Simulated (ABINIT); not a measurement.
# CsPbCl3 (Pm-3m): Bethe-Salpeter spectra with ABINIT, part 4 of 4

How far does the k mesh set the exciton binding of CsPbCl3 (Pm-3m)?

ABINIT 10.8.3; PBE and many-body steps on it, plane waves. Known limits of the many-body steps: not at the basis limit; no spin-orbit coupling; coarse k mesh; bindings not settled in the k mesh.

So far. Step 13 (k mesh (8×8×8)): The lowest state lies at 2.935 eV, 0.273 eV under the direct gap. Step 14 (Triplet (no exchange term)): The lowest triplet lies at 2.479 eV; without spin-orbit coupling triplets are dark, so no spectrum is read.

**15. First band above the last**

Level of this step: Bethe-Salpeter equation on PBE with a scissors shift, plane waves, norm-conserving pseudopotentials (ABINIT).

The input, run.abi:

```
acell 3*1.0 Angstrom
rprim 
  5.605000000000 0.000000000000 0.000000000000
  0.000000000000 5.605000000000 0.000000000000
  0.000000000000 0.000000000000 5.605000000000
ntypat 3
znucl 55 82 17
natom 5
typat 1 2 3 3 3
xred 
  0.000000000000 0.000000000000 0.000000000000
  0.500000000000 0.500000000000 0.500000000000
  0.500000000000 0.500000000000 0.000000000000
  0.000000000000 0.500000000000 0.500000000000
  0.500000000000 0.000000000000 0.500000000000
pp_dirpath "pseudos"
pseudos "Cs.upf, Pb.upf, Cl.upf"
ecut 32
ngkpt 2 2 2
nshiftk 1
shiftk 0 0 0
kptopt 1
chksymbreak 0
istwfk *1
occopt 1
irdwfk 1
optdriver 99
bs_calctype 1
mbpt_sciss 1.276 eV
bs_loband 29
nband 29
bs_exchange_term 1
bs_coulomb_term 11
bs_coupling 0
bs_algorithm 1
bs_freq_mesh 0 6 0.05 eV
zcut 0.15 eV
ecuteps 3
ecutwfn 16
inclvkb 2
irdscr 1
indata_prefix "in"
outdata_prefix "out"
tmpdata_prefix "tmp"
```

The run is started by

```console
OMP_NUM_THREADS=1 mpirun -n 4 abinit run.abi > log
```

Numbers of over 12 decimals in the logs are rounded to 6 here.

The program printed:

```text
.Version 10.8.3 of ABINIT. v10.8.2 released Aug 2026.

 Symmetries : space group Pm -3 m (#221); Bravais cP (primitive cubic)
================================================================================
 Values of the parameters that define the memory need of the present run
     intxc =       0    ionmov =       0      iscf =       7    lmnmax =       8
     lnmax =       8     mgfft =      40  mpssoang =       4    mqgrid =    3001
     natom =       5  nloc_mem =       1    nspden =       1   nspinor =       1
    nsppol =       1      nsym =      48    n1xccc =    2501    ntypat =       3
    occopt =       1   xclevel =       2
-    mband =          29        mffmem =           1         mkmem =           1
       mpw =        3695          nfft =       64000          nkpt =           4
================================================================================
  Rough estimation (10% accuracy) of disk space for files :
================================================================================

--------------------------------------------------------------------------------
------------- Echo of variables that govern the present computation ------------
--------------------------------------------------------------------------------
 -outvars: echo values of preprocessed input variables --------
            acell      1.8897261259E+00  1.8897261259E+00  1.8897261259E+00 Bohr

     bs_algorithm           1
     bs_freq_mesh      0.00000000E+00  2.20495933E-01  1.83746611E-03 Hartree
        bs_loband          29
      chksymbreak           0
             ecut      1.60000000E+01 Hartree
          ecuteps      3.00000000E+00 Hartree
          ecutwfn      1.60000000E+01 Hartree
-          fftalg         312
           irdscr           1
[...]
Together with 48 symmetry operations and time-reversal symmetry
 yields     8 points in the full Brillouin Zone.

 vcoul_init : cutoff-mode = AUXILIARY_FUNCTION
 q-points for optical limit:   1
     1)      0.000010    0.000020    0.000030
 setmesh: FFT mesh size selected  =    27x   27x   27
          total number of points  =        19683

 ==== Fundamental parameters for the solution of the Bethe-Salpeter equation: ====
 Algorithm: Direct diagonalization.
 Dimension of the v, W matrices,  npweps  = 305
 Cutoff for the wavefunctions,    npwwfn  = 3695
 Number of k-points in the IBZ,   nkibz   = 4
 Highest empty band included,     nband   = 29
 === Spin UP ===
 Number of resonant transitions          0
 Lowest occupied state                   29
 Highest occupied state                  26
 Lowest unoccupied state                 27
 Highest unoccupied state                29
 Minimum frequency [eV]           Emin    =   0.00
 Maximum frequency [eV]           Emax    =   6.00
 Frequency step [eV]              dE      =   0.05
 Lorentzian broadening [eV]       eta     =   0.15
 RPA L0 with KS energies and KS wavefunctions
 Scissors operator energy [eV] =          1.28
 Local fields effects (v term) included
 Excitonic effects (W term) included
 Full W_GG' included
 W is read from an external SCR file
 Resonant-only calculation (Hermitian case)

 Calculating epsilon_Macro(q-->0,w), along the following directions:
 q = (  1.685756  0.000000  0.000000) [r.l.u.]
 q = (  0.000000  1.685756  0.000000) [r.l.u.]
 q = (  0.000000  0.000000  1.685756) [r.l.u.]
 q = (  1.685756  0.000000  0.000000) [r.l.u.]
 q = (  0.000000  1.685756  0.000000) [r.l.u.]
 q = (  0.000000  0.000000  1.685756) [r.l.u.]
 Number of electrons calculated from density =   51.9563; Expected =   52.0000
 average of density, n =  0.043723
 r_s =    1.7609
 omega_plasma =   20.1703 [eV]

. Writing resonant excitonic Hamiltonian on file out_BSR; file size=   0.00 [Gb].

--- !ERROR
message: |
    Wrong number of transitions: my_hsize= 0

--- !ERROR
message: |
    Wrong number of transitions: my_hsize= 0

--- from the log ---
Wrong number of transitions: my_hsize= 0
```

Run time: 2.8 s. Hardware: 4 MPI ranks of Arm Neoverse V2, shared host; peak memory 0.14 GiB.

The run stopped with an error after 2.8 s.

The program's words: Wrong number of transitions: my_hsize= 0

The fault put into this input: a window without a filled band.

**16. The runs together**

Times are wall times on 4 MPI ranks of Arm Neoverse V2, shared host, good to a factor of about two.

```
                       run   mesh  transitions  broadening (eV)  direct gap (eV)  lowest state (eV)  binding (eV)  mesh cell's term (eV)  tallest peak (eV)  height     time
                  excitons  2×2×2           48              0.1            3.208              2.621         0.587                  0.505               2.60    38.7    4.3 s
           model screening  2×2×2           48              0.1            3.208              2.212         0.996                  1.063               2.20    34.3      5 s
            k mesh (4×4×4)  4×4×4          384              0.1            3.208              2.674         0.534                  0.531               3.55    10.2     13 s
            k mesh (6×6×6)  6×6×6         1296              0.1            3.208              2.848         0.360                  0.354               3.95    6.45     82 s
            k mesh (8×8×8)  8×8×8         3072              0.1            3.208              2.935         0.273                  0.266               4.15    5.26  7.3 min
triplet (no exchange term)  2×2×2           48              0.1            3.208              2.479         0.729                  0.505                  -       -    4.3 s
```

**17. Outcome**

```yaml
excitons: lowest state 2.621 eV (not settled in the k mesh)
model_screening: lowest state 2.212 eV (not settled in the k mesh)
k_mesh_4x4x4: lowest state 2.674 eV (not settled in the k mesh)
k_mesh_6x6x6: lowest state 2.848 eV (not settled in the k mesh)
k_mesh_8x8x8: lowest state 2.935 eV (not settled in the k mesh)
triplet_no_exchange_term: lowest state 2.479 eV (not settled in the k mesh)
```

What this shows: On the 2×2×2 mesh the lowest exciton lies at 2.621 eV, 0.587 eV below the direct gap; one cell of the mesh carries a screened Coulomb term of 0.50 eV, so this binding is not shown settled. Between the two densest meshes the binding falls by 0.98 of the fall in the mesh cell's term (the screened Coulomb energy of a charge repeated on the supercell that the mesh stands for). The binding is still 1.0 times that term, so the mesh does not resolve the exciton and no limit can be drawn. Model screening, against «excitons (2×2×2)»: the lowest state moves by −0.409 eV (keys changed: bs_coulomb_term, irdscr, mdf_epsinf and irdden). k mesh (4×4×4), against «model screening (2×2×2)»: the lowest state moves by +0.462 eV (keys changed: ngkpt). k mesh (6×6×6), against «k mesh (4×4×4)»: the lowest state moves by +0.174 eV (keys changed: ngkpt). k mesh (8×8×8), against «k mesh (6×6×6)»: the lowest state moves by +0.087 eV (keys changed: ngkpt). Triplet (no exchange term), against «excitons (2×2×2)»: the lowest state moves by −0.141 eV (keys changed: bs_exchange_term). Triplets are dark. A rigid shift treats all transitions alike. In the G0W0 table the openings from the upper filled bands to the empty bands at the same k run from +1.28 to +1.77 eV (median +1.46), where the shift is +1.28 eV, so peaks stand off by such differences. Lines within a few meV of each other can be one level split by numerical noise, or distinct levels. Screening is static and electronic alone, and only transitions inside the band window count. The 2×2×2 mesh is coarse for this cell, which bears on the long-range parts of exchange and screening. Where an edge is built on 6p states of lead, bismuth or thallium, scalar-relativistic gaps usually stand too wide, by a few tenths to over one eV. The many-body steps are scalar-relativistic: spin-orbit coupling is not in them.

[Paths, hosts, dates, memory and timing lines, banners, echoed tables and standing remarks are left out of the program output.]

[Logs are printed without paths, hosts, clocks, repeated set-up lines and the standing remarks that a program may print on its own settings, such as how far it seeks lower states.]

[Runs of the session that timed out or met a known fault of the program may be left out.]

[Hosts, paths, dates, database ids (printed as entryN), source tags and the programs' standing remarks are cut or masked in the printed files.]

[G0W0 gaps are taken among the corrected bands and points alone; a level outside them can change the order at an edge.]

[Where the unnamed code stands beside ABINIT at settings called matched, ABINIT's density can come from a denser mesh and the files from another edition; pairs whose starting gaps differed by over 0.03 eV were left out, so agreement reads better than it is.]
